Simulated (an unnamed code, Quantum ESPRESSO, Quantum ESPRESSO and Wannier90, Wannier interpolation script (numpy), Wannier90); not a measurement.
# Berry curvature and Hall response of NiPt

How large a transverse current does the Berry curvature of NiPt drive, and how does it follow the filling?

Method: PBE, plane waves, spinors with spin–orbit coupling; Wannier interpolation, in Quantum ESPRESSO and Wannier90.

This is a report of a sequence of runs, with most program output left out.

## 1. Starting point

Symmetry: R-3m, No. 166, trigonal system. The conventional cell has a = 2.707 Å, b = 2.707 Å, c = 12.689 Å, α = 90.00°, β = 90.00°, γ = 120.00°. Nearest to Ni lie 6 Pt at 2.63 Å and 6 Ni at 2.71 Å. Nearest to Pt lie 6 Ni at 2.63 Å and 6 Pt at 2.71 Å. Farther neighbours are not listed.

The cell is taken from the Materials Project. The cell comes from a database of computed structures and need not be a phase that has been made.

## 2. SCF on spinors

Anomalous and spin Hall currents need spin–orbit coupling here, so the states are spinors from the start. The run fixes the density and the energy scale for the windows of the Wannier step. With the coupling on, the direction of the moments lowers the symmetry and decides which components may be finite.

Starting order: parallel moments, majority spin along (0.00, 0.00, 1.00).

File scf.in:

```
&control
  calculation = 'scf', prefix = 'w', outdir = './tmp', pseudo_dir = './pseudo'
/
&system
  ibrav = 0, nat = 2, ntyp = 2
  ecutwfc = 83
  occupations = 'smearing', smearing = 'mv', degauss = 0.009996
  nbnd = 55
  noncolin = .true., lspinorb = .true.
  starting_magnetization(1) = 0.083, angle1(1) = 0.0000, angle2(1) = 0.0000
/
&electrons
  conv_thr = 1e-09, mixing_beta = 0.4, mixing_mode = 'TF', electron_maxstep = 100
/
CELL_PARAMETERS angstrom
 1.35359984 0.78150123 4.22964535
 -1.35359984 0.78150123 4.22964535
 0.00000000 -1.56300247 4.22964535
ATOMIC_SPECIES
 Ni 1.0 Ni.upf
 Pt 1.0 Pt.upf
ATOMIC_POSITIONS crystal
 Ni 0.00000000 0.00000000 0.00000000
 Pt 0.50000000 0.50000000 0.50000000
K_POINTS automatic
 9 9 9 0 0 0
```

Started as:

```bash
OMP_NUM_THREADS=1 mpirun -n 2 pw.x -nk 2 -in scf.in > scf.out
```

Elapsed: 8.3 min, on 2 MPI ranks of Arm Neoverse V2, shared host.

Numbers from this step:

| Quantity | Value |
| --- | --- |
| Fermi energy | 20.77 eV |
| magnetization | 0, 0, 0.96 μB |
| absolute magnetization | 1.08 μB |

Spin moment in the sphere by atom:

| atom | x (μB) | y (μB) | z (μB) | size |
| --- | --- | --- | --- | --- |
| Ni1 | 0.000 | 0.000 | 0.800 | 0.800 |
| Pt2 | 0.000 | 0.000 | 0.214 | 0.214 |

The run ends ferromagnetic, in the typed pattern.

## 3. States along a path

A path that lies mostly off the mesh serves as the test of the interpolation.

File bands.in:

```
&control
  calculation = 'bands', prefix = 'w', outdir = './tmp', pseudo_dir = './pseudo', verbosity = 'low'
/
&system
  ibrav = 0, nat = 2, ntyp = 2
  ecutwfc = 83
  occupations = 'smearing', smearing = 'mv', degauss = 0.009996
  nbnd = 55
  noncolin = .true., lspinorb = .true.
  starting_magnetization(1) = 0.083, angle1(1) = 0.0000, angle2(1) = 0.0000
/
&electrons
  conv_thr = 1e-09, mixing_beta = 0.4, mixing_mode = 'TF', electron_maxstep = 100, diago_full_acc = .true.
/
CELL_PARAMETERS angstrom
 1.35359984 0.78150123 4.22964535
 -1.35359984 0.78150123 4.22964535
 0.00000000 -1.56300247 4.22964535
ATOMIC_SPECIES
 Ni 1.0 Ni.upf
 Pt 1.0 Pt.upf
ATOMIC_POSITIONS crystal
 Ni 0.00000000 0.00000000 0.00000000
 Pt 0.50000000 0.50000000 0.50000000
K_POINTS crystal_b
6
 0.00000000 0.00000000 0.00000000 10
 0.50000000 0.50000000 0.50000000 10
 0.81057397 0.18942603 0.50000000 10
 0.50000000 -0.18942603 0.18942603 10
 0.50000000 0.00000000 -0.00000000 10
 0.00000000 0.00000000 0.00000000 10
```

Started as:

```bash
OMP_NUM_THREADS=1 mpirun -n 2 pw.x -nk 2 -in bands.in > bands.out
```

The job ended after 2.7 min (2 MPI ranks).

## 4. Non-self-consistent run

This interface needs every point of a uniform mesh, without symmetry, and many empty states for the outer window.

File nscf.in:

```
&control
  calculation = 'nscf', prefix = 'w', outdir = './tmp', pseudo_dir = './pseudo', verbosity = 'low'
/
&system
  ibrav = 0, nat = 2, ntyp = 2
  ecutwfc = 83
  occupations = 'smearing', smearing = 'mv', degauss = 0.009996
  nbnd = 90
  noncolin = .true., lspinorb = .true.
  starting_magnetization(1) = 0.083, angle1(1) = 0.0000, angle2(1) = 0.0000
  nosym = .true., noinv = .true.
/
&electrons
  conv_thr = 1e-09, mixing_beta = 0.4, mixing_mode = 'TF', electron_maxstep = 100, diago_full_acc = .true.
/
CELL_PARAMETERS angstrom
 1.35359984 0.78150123 4.22964535
 -1.35359984 0.78150123 4.22964535
 0.00000000 -1.56300247 4.22964535
ATOMIC_SPECIES
 Ni 1.0 Ni.upf
 Pt 1.0 Pt.upf
ATOMIC_POSITIONS crystal
 Ni 0.00000000 0.00000000 0.00000000
 Pt 0.50000000 0.50000000 0.50000000
K_POINTS crystal
216
 0.0000000000 0.0000000000 0.0000000000 0.00462963
 0.0000000000 0.0000000000 0.1666666667 0.00462963
 0.0000000000 0.0000000000 0.3333333333 0.00462963
 ... (the rest of the uniform mesh)
```

Started as:

```bash
OMP_NUM_THREADS=1 mpirun -n 2 pw.x -nk 2 -in nscf.in > nscf.out
```

Wall time 22 min (2 MPI ranks).

## 5. Overlaps, projections and spin matrices

Overlaps between neighbouring points give spreads and the position operator; the spin matrices serve the spin current.

File pw2wan.in:

```
&inputpp
  outdir = './tmp', prefix = 'w', seedname = 'w'
  write_mmn = .true., write_amn = .true., write_spn = .true., spn_formatted = .true.
/
```

Started as:

```bash
OMP_NUM_THREADS=1 mpirun -n 2 pw2wannier90.x -in pw2wan.in > pw2wannier90.out
```

Elapsed: 3 min, on 2 MPI ranks; 5.9 min of CPU time.

## 6. Wannier90

The subspace is chosen for smoothness across the zone with the frozen states kept; with no localisation steps the functions are the projections of the trial orbitals on that subspace.

File w.win:

```
num_wann = 36
num_bands = 74
exclude_bands = 1-16
dis_win_max = 67.02
dis_froz_max = 23.77
dis_num_iter = 100
dis_conv_tol = 1e-7
dis_mix_ratio = 0.8
num_iter = 0
conv_tol = 1e-6
conv_window = 4
num_print_cycles = 50
guiding_centres = true
spinors = true
spn_formatted = true
write_u_matrices = true
begin projections
f=0.000000,0.000000,0.000000:s;p;d
f=0.500000,0.500000,0.500000:s;p;d
end projections
begin unit_cell_cart
ang
 1.35359984 0.78150123 4.22964535
 -1.35359984 0.78150123 4.22964535
 0.00000000 -1.56300247 4.22964535
end unit_cell_cart
begin atoms_frac
Ni 0.00000000 0.00000000 0.00000000
Pt 0.50000000 0.50000000 0.50000000
end atoms_frac
mp_grid = 6 6 6
begin kpoints
 0.0000000000 0.0000000000 0.0000000000
 0.0000000000 0.0000000000 0.1666666667
 0.0000000000 0.0000000000 0.3333333333
 ... (the rest of the uniform mesh)
end kpoints
```

Started as:

```bash
OMP_NUM_THREADS=1 mpirun -n 2 wannier90.x w > wannier90.out
```

Numbers from this step:

| Quantity | Value |
| --- | --- |
| gauge-invariant spread | 23.25 Å² |
| diagonal spread | 6.66e-4 Å² |
| off-diagonal spread | 18.51 Å² |
| total spread | 41.76 Å² |

## 7. Check of the interpolation

Before any sum the model is held against the path.

File w.win:

```
(the same file with)
geninterp = true
```

Started as:

```bash
OMP_NUM_THREADS=1 postw90.x w > geninterp.out
```

Wannier model against the run's bands. The electronic bands at the labelled points (eV, zero at the Fermi level; # counts the bands kept):

| point | #17 | #18 | #19 | #20 | #21 | #22 | #23 | #24 |
| --- | --- | --- | --- | --- | --- | --- | --- | --- |
| Γ | -0.78 | -0.71 | -0.57 | -0.16 | -0.16 | -0.12 | 0.19 | 0.47 |
| halfway | -1.39 | -1.38 | -0.89 | -0.85 | -0.85 | -0.51 | -0.15 | 0.08 |
| T | -1.46 | -1.46 | -1.24 | -1.12 | -1.03 | -0.87 | -0.65 | -0.56 |
| halfway | -1.24 | -1.20 | -0.87 | -0.45 | -0.23 | 0.26 | 0.47 | 0.73 |
| H2 | -0.80 | -0.50 | 0.00 | 0.18 | 4.74 | 4.85 | 4.90 | 5.04 |
| halfway | -0.82 | -0.55 | -0.08 | 0.14 | 4.62 | 4.77 | 4.87 | 4.96 |
| H0 | -0.80 | -0.50 | 0.00 | 0.18 | 4.74 | 4.85 | 4.90 | 5.04 |
| halfway | -0.84 | -0.79 | -0.14 | 0.02 | 3.21 | 3.46 | 3.80 | 3.90 |
| L | -0.82 | 0.06 | 0.22 | 0.35 | 1.37 | 1.85 | 3.63 | 3.70 |
| halfway | -1.40 | -1.04 | -0.86 | -0.82 | -0.44 | -0.04 | 4.13 | 4.43 |
| Γ | -0.78 | -0.71 | -0.57 | -0.16 | -0.16 | -0.12 | 0.19 | 0.47 |

The same for DFT:

| point | #17 | #18 | #19 | #20 | #21 | #22 | #23 | #24 |
| --- | --- | --- | --- | --- | --- | --- | --- | --- |
| Γ | -0.78 | -0.71 | -0.57 | -0.16 | -0.16 | -0.12 | 0.19 | 0.47 |
| T | -1.46 | -1.46 | -1.24 | -1.12 | -1.03 | -0.87 | -0.65 | -0.56 |
| H2 | -0.80 | -0.50 | 0.00 | 0.18 | 4.11 | 4.30 | 4.46 | 4.64 |
| H0 | -0.80 | -0.50 | 0.00 | 0.18 | 4.11 | 4.30 | 4.46 | 4.64 |
| L | -0.82 | 0.06 | 0.22 | 0.35 | 1.37 | 1.85 | 3.44 | 3.52 |
| Γ | -0.78 | -0.71 | -0.57 | -0.16 | -0.16 | -0.12 | 0.19 | 0.47 |

Numbers from this step:

| Item | Value |
| --- | --- |
| miss along the path near the Fermi energy, r.m.s. | 0.0056 eV |
| miss along the path near the Fermi energy, largest | 0.076 eV |

## 8. Hall conductivity by postw90

postw90 sums the same curvature point by point at zero temperature, here on a coarse mesh as a check of size and sign.

File w.win:

```
(the same file with)
berry = true
berry_task = ahc
berry_kmesh = 14 14 14
berry_curv_adpt_kmesh = 3
berry_curv_adpt_kmesh_thresh = 200
fermi_energy_min = 19.7679
fermi_energy_max = 21.7679
fermi_energy_step = 0.1
```

Started as:

```bash
OMP_NUM_THREADS=1 mpirun -n 2 postw90.x w > ahc.out
```

T = 0 K, mesh [14, 14, 14]. The anomalous Hall conductivity, xy by shift of the Fermi energy, zero at the Fermi energy typed for the model:

| shift of the Fermi energy (eV) | anomalous Hall conductivity, xy (S/cm) |
| --- | --- |
| -1.000 | -615 |
| -0.900 | -42.7 |
| -0.800 | -2258 |
| -0.700 | -2481 |
| -0.600 | -1457 |
| -0.500 | -858 |
| -0.400 | -289 |
| -0.300 | -434 |
| -0.200 | -46.7 |
| -0.100 | 362 |
| 0.000 | -160 |
| 0.100 | -679 |
| 0.200 | -15.1 |
| 0.300 | -551 |
| 0.400 | 301 |
| 0.500 | 1057 |
| 0.600 | 780 |
| 0.700 | 731 |
| 0.800 | 444 |
| 0.900 | 288 |
| 1.000 | 154 |

The scan is centred on the Fermi energy typed for the model. At zero temperature and on this coarse mesh it is a rough check: at zero shift it gives (0, 0, -160) S/cm, and the dense sum at 300 K, made further on, gives (0, 0, 168). The two lie far apart, so the check confirms nothing.

## 9. Sums over the zone

Now the model is summed over the zone. Several meshes show the convergence; the finer ones use the symmetry of the state to skip equivalent points.

A script takes Wannier90's subspace and gauge as they are, with no iterations of its own, and reads the exact spin matrices. Pairs of states closer than 0.02 eV are damped in the spin and orbital sums (the key broadening serves the optics alone). Meshes are rounded to multiples of the Wannier mesh, and the results are averaged over the point group, which imposes its zeros and equalities. Vectors are given as (σ_yz, σ_zx, σ_xy). The axis is that of the majority spin, which the programs print as a positive magnetization (up less down electrons); the magnetic moment of electrons points against their spin, so papers that count along it give the other sign.

File berry.in:

```
seed = w
model = wannier90
reduce_mesh = true
fermi_energy = 20.76791
temperature = 300
threads = 2
electrons = 20
moments = 0.000 -0.000 0.800  -0.000 -0.000 0.214
meshes = 18 18 18  36 36 36  54 54 54
outer_window = 10.76 67.02
frozen_window = 10.76 23.77
broadening = 0.2
plane = -0.5 -0.5 -0.0  1 0 0  0 1 0
plane_points = 61
node_window = 0.2
node_mesh = 14
```

Started as:

```bash
python berry.py berry.in
```

Wall time 86 s (2 threads); peak memory 0.74 GiB; 2.3 min of CPU time.

The model follows the run's bands within 1.5 eV of the Fermi energy to 5.6 meV r.m.s. and 76 meV at worst, inside the 50 and 400 meV that were set as limits.

On the meshes from coarse to fine the Hall conductivity along the spin axis at 300 K reads 398, 243 and 168 S/cm. The last step changes it by about 45 %, so the sum is not converged.

On the meshes from coarse to fine the spin Hall component z:xy at 300 K reads 1553, 1565 and 1559 (hbar/e) S/cm. The last step changes it by under 1 %, so at the Fermi energy the sum has settled for this model.

T = 300 K, mesh [54, 54, 54]. Anomalous Hall conductivity, xy against shift of the Fermi energy, zero at the neutral filling:

| shift of the Fermi energy (eV) | anomalous Hall conductivity, xy (S/cm) |
| --- | --- |
| -1.50 | -876 |
| -1.40 | -1030 |
| -1.30 | -184 |
| -1.20 | -370 |
| -1.10 | -693 |
| -1.00 | -626 |
| -0.90 | -1778 |
| -0.80 | -2459 |
| -0.65 | -1419 |
| -0.55 | -1191 |
| -0.45 | -937 |
| -0.35 | -755 |
| -0.25 | -502 |
| -0.15 | -60.9 |
| -0.05 | 14.5 |
| 0.00 | 168 |
| 0.05 | 472 |
| 0.15 | 547 |
| 0.25 | 172 |
| 0.35 | 712 |
| 0.45 | 832 |
| 0.55 | 735 |
| 0.65 | 658 |
| 0.80 | 369 |
| 0.90 | 255 |
| 1.00 | 210 |
| 1.10 | 173 |
| 1.20 | 152 |
| 1.30 | 158 |
| 1.40 | 101 |
| 1.50 | 90.1 |

T = 300 K, mesh [54, 54, 54]. Spin Hall conductivity, z:xy against shift of the Fermi energy, zero at the neutral filling:

shift of the Fermi energy (eV), spin Hall conductivity, z:xy ((hbar/e) S/cm) and a bar from the least value:
```
    -1.50       -688 ##
    -1.40       -836 
    -1.30       -426 ####
    -1.20       -163 #######
    -1.10        -55 #########
    -1.00        187 ###########
    -0.90        454 ##############
    -0.80        784 ##################
    -0.65       1092 #####################
    -0.55       1268 #######################
    -0.45       1255 #######################
    -0.35       1198 ######################
    -0.25       1354 ########################
    -0.15       1468 #########################
    -0.05       1519 ##########################
     0.00       1559 ##########################
     0.05       1665 ###########################
     0.15       1915 ##############################
     0.25       1825 #############################
     0.35       1735 ############################
     0.45       1511 ##########################
     0.55       1352 ########################
     0.65       1144 ######################
     0.80        799 ##################
     0.90        668 ################
     1.00        571 ###############
     1.10        512 ###############
     1.20        457 ##############
     1.30        402 #############
     1.40        412 ##############
     1.50        391 #############
```

[end of part 1 of 2]

[Logs and program files are shortened in this print: banners, set-up blocks, solver, clock and traceback lines can be left out without a mark of their own.]

[Logs are printed without paths, hosts, clocks, repeated set-up lines and the standing remarks that a program may print on its own settings, such as how far it seeks lower states.]

[Hosts, paths, dates, database ids (printed as entryN), source tags and the programs' standing remarks are cut or masked in the printed files.]

[Where a cell is said to come from a database of computed structures, the database is the Materials Project.]

[Lattice constants of own cells that a recipe calls measured were typed without a cited source.]

[This study's Quantum ESPRESSO runs used version 7.5.]
